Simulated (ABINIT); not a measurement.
# AlAs (F-43m): Bethe-Salpeter spectra with ABINIT, part 2 of 2

Wanted: excitons and ε₂ of AlAs (F-43m).

ABINIT 10.8.3.22 (patched build); LDA and many-body steps on it, plane waves. Known limits of the many-body steps: not at the basis limit; exchange with frozen shells missing; no spin-orbit coupling; coarse k mesh; bindings not settled in the k mesh.

So far. Step 7 (Beyond Tamm-Dancoff): The lowest state lies at 2.490 eV, 0.176 eV under the direct gap. Step 10 (Empty states on the mesh, 4×4×4 mesh, 23 bands): On this mesh the gap is 1.510 eV.

**12. Empty states on the mesh, 6×6×6 mesh, 23 bands**

This step: DFT, LDA, plane waves, norm-conserving pseudopotentials.

Contents of run.abi:

```
acell 3*1.0 Angstrom
rprim 
  -0.000000000000 2.830400000000 2.830400000000
  2.830400000000 0.000000000000 2.830400000000
  2.830400000000 2.830400000000 0.000000000000
ntypat 2
znucl 13 33
natom 2
typat 1 2
xred 
  0.000000000000 0.000000000000 0.000000000000
  0.250000000000 0.250000000000 0.250000000000
pp_dirpath "pseudos"
pseudos "Al.upf, As.upf"
ecut 34
ngkpt 6 6 6
nshiftk 1
shiftk 0.11 0.21 0.31
kptopt 3
chksymbreak 0
iscf -2
irdden 1
istwfk *1
nband 23
nbdbuf 4
tolwfr 1e-09
nstep 60
prtvol 0
indata_prefix "in"
outdata_prefix "out"
tmpdata_prefix "tmp"
```

Run with:

```bash
$ abinit run.abi > log
```

This step gave:

| Item | Value |
| --- | --- |
| gap | 1.422 eV |
| k of the valence top | 0.0183, 0.035, 0.0517 |
| k of the conduction bottom | 0.0183, -0.465, -0.4483 |
| least direct gap | 2.085 eV |
| k points computed | 216 |
| lowest point of the top converged band, above the valence top | 11.64 eV |

On this mesh the gap is 1.422 eV.

**13. Denser, shifted k mesh (6×6×6)**

This step: Bethe-Salpeter equation on LDA with a scissors shift, plane waves, norm-conserving pseudopotentials.

run.abi, as its differences from that of step 12:

```diff
@@ -20,10 +20,23 @@
 chksymbreak 0
-iscf -2
+istwfk *1
+occopt 1
+irdwfk 1
+optdriver 99
+bs_calctype 1
+mbpt_sciss 0.831 eV
+bs_loband 7
+nband 13
+bs_exchange_term 1
+bs_coulomb_term 21
+bs_coupling 0
+bs_algorithm 2
+bs_freq_mesh 0 9 0.05 eV
+zcut 0.15 eV
+ecuteps 3
+ecutwfn 17
+inclvkb 2
+mdf_epsinf 15.61
 irdden 1
-istwfk *1
-nband 23
-nbdbuf 4
-tolwfr 1e-09
-nstep 60
-prtvol 0
+bs_haydock_niter 300
+bs_haydock_tol -0.02 0
 indata_prefix "in"
```

Run with:

```bash
$ abinit run.abi > log
```

This step gave:

```yaml
direct_gap_of_the_transition_levels: 2.917 eV
transitions_in_the_window: 2592
coulomb_term_of_one_mesh_cell: 0.1225 eV
```

**14. Negative scissors**

run.abi, as its differences from that of step 13:

```diff
@@ -15,6 +15,6 @@
 ecut 34
-ngkpt 6 6 6
+ngkpt 4 4 4
 nshiftk 1
-shiftk 0.11 0.21 0.31
-kptopt 3
+shiftk 0 0 0
+kptopt 1
 chksymbreak 0
@@ -25,18 +25,15 @@
 bs_calctype 1
-mbpt_sciss 0.831 eV
+mbpt_sciss -3.0 eV
 bs_loband 7
-nband 13
+nband 11
 bs_exchange_term 1
-bs_coulomb_term 21
+bs_coulomb_term 11
 bs_coupling 0
-bs_algorithm 2
-bs_freq_mesh 0 9 0.05 eV
+bs_algorithm 1
+bs_freq_mesh 0 2 0.05 eV
 zcut 0.15 eV
-ecuteps 3
+ecuteps 3.6
 ecutwfn 17
 inclvkb 2
-mdf_epsinf 15.61
-irdden 1
-bs_haydock_niter 300
-bs_haydock_tol -0.02 0
+irdscr 1
 indata_prefix "in"
```

Run with:

```bash
$ abinit run.abi > log
```

The run ended normally, though the input holds a fault or crude settings.

The fault put into this input: negative scissors.

**15. The runs together**

| run | mesh | transitions | broadening (eV) | direct gap (eV) | lowest state (eV) | binding (eV) | mesh cell's term (eV) | tallest peak (eV) | height |
| --- | --- | --- | --- | --- | --- | --- | --- | --- | --- |
| excitons | 4×4×4 | 768 | 0.15 | 2.666 | 2.491 | 0.175 | 0.184 | 3.45 | 60.2 |
| triplet (no exchange term) | 4×4×4 | 768 | 0.15 | 2.666 | 2.462 | 0.204 | 0.184 | - | - |
| beyond Tamm-Dancoff | 4×4×4 | 768 | 0.15 | 2.666 | 2.490 | 0.176 | 0.184 | 3.45 | 58.5 |
| RPA with local fields (no direct term) | 4×4×4 | 768 | 0.15 | 2.666 | - | - | - | 5.10 | 52.7 |
| model screening | 4×4×4 | 768 | 0.15 | 2.666 | - | - | 0.184 | 3.55 | 54.0 |
| shifted k mesh (4×4×4) | 4×4×4 | 768 | 0.15 | 3.162 | - | - | 0.184 | 4.85 | 33.1 |
| denser, shifted k mesh (6×6×6) | 6×6×6 | 2592 | 0.15 | 2.917 | - | - | 0.122 | 4.75 | 34.8 |

**16. Outcome**

| Property | Result |
| --- | --- |
| excitons | lowest state 2.491 eV (not settled in the k mesh) |
| triplet (no exchange term) | lowest state 2.462 eV (not settled in the k mesh) |
| beyond Tamm-Dancoff | lowest state 2.490 eV (not settled in the k mesh) |
| RPA with local fields (no direct term) | tallest peak 5.1 eV |
| model screening | tallest peak 3.5 eV |
| shifted k mesh (4×4×4) | tallest peak 4.8 eV |
| denser, shifted k mesh (6×6×6) | tallest peak 4.8 eV |

What this shows: On the 4×4×4 mesh the lowest exciton lies at 2.491 eV, 0.175 eV below the direct gap; one cell of the mesh carries a screened Coulomb term of 0.18 eV, so this binding is not shown settled. The rigid shift leaves the direct gap −0.20 eV from the G0W0 value, so all exciton energies with it are off by about as much; bindings are little touched. Triplet (no exchange term), against «excitons (4×4×4)»: the lowest state moves by −0.028 eV (keys changed: bs_exchange_term and bs_freq_mesh). Triplets are dark. Beyond Tamm-Dancoff, against «excitons (4×4×4)»: the lowest state stays within 0.01 eV (keys changed: bs_coupling and bs_freq_mesh). RPA with local fields (no direct term), against «excitons (4×4×4)»: the tallest peak goes from 3.45 eV to 5.10 eV (keys changed: bs_coulomb_term, bs_algorithm, bs_haydock_niter and bs_haydock_tol). Model screening, against «excitons (4×4×4)»: the tallest peak goes from 3.45 eV to 3.55 eV (keys changed: bs_coulomb_term, bs_algorithm, irdscr, mdf_epsinf, irdden, bs_haydock_niter and bs_haydock_tol). Shifted k mesh (4×4×4), against «model screening (4×4×4)»: the tallest peak goes from 3.55 eV to 4.85 eV (keys changed: shiftk, kptopt and ecuteps). Denser, shifted k mesh (6×6×6), against «shifted k mesh (4×4×4)»: the tallest peak goes from 4.85 eV to 4.75 eV (keys changed: ngkpt). For «beyond Tamm-Dancoff» the program prints the energy to 0.01 eV alone, so further digits and smaller shifts mean nothing. A rigid shift treats all transitions alike. In the G0W0 table the openings from the upper filled bands to the empty bands at the same k run from +0.97 to +1.10 eV (median +1.01), where the shift is +0.83 eV, so peaks stand off by such differences. Lines within a few meV of each other can be one level split by numerical noise, or distinct levels. Screening is static and electronic alone, and only transitions inside the band window count. The 4×4×4 mesh is coarse for this cell, which bears on the long-range parts of exchange and screening. The norm-conserving file of at least one element keeps a d shell over frozen s and p shells of the same row. Exchange with those shells is missing from the self-energy, an error of 0.3 to 0.9 eV in cases checked, whose sign depends on which edge lies on those atoms. The many-body steps are scalar-relativistic: spin-orbit coupling is not in them.

[Paths, hosts, dates, memory and timing lines, banners, echoed tables and standing remarks are left out of the program output.]

[Logs are printed without paths, hosts, clocks, repeated set-up lines and the standing remarks that a program may print on its own settings, such as how far it seeks lower states.]

[Runs of the session that timed out or met a known fault of the program may be left out.]

[Hosts, paths, dates, database ids (printed as entryN), source tags and the programs' standing remarks are cut or masked in the printed files.]

[G0W0 gaps are taken among the corrected bands and points alone; a level outside them can change the order at an edge.]

[Where the unnamed code stands beside ABINIT at settings called matched, ABINIT's density can come from a denser mesh and the files from another edition; pairs whose starting gaps differed by over 0.03 eV were left out, so agreement reads better than it is.]
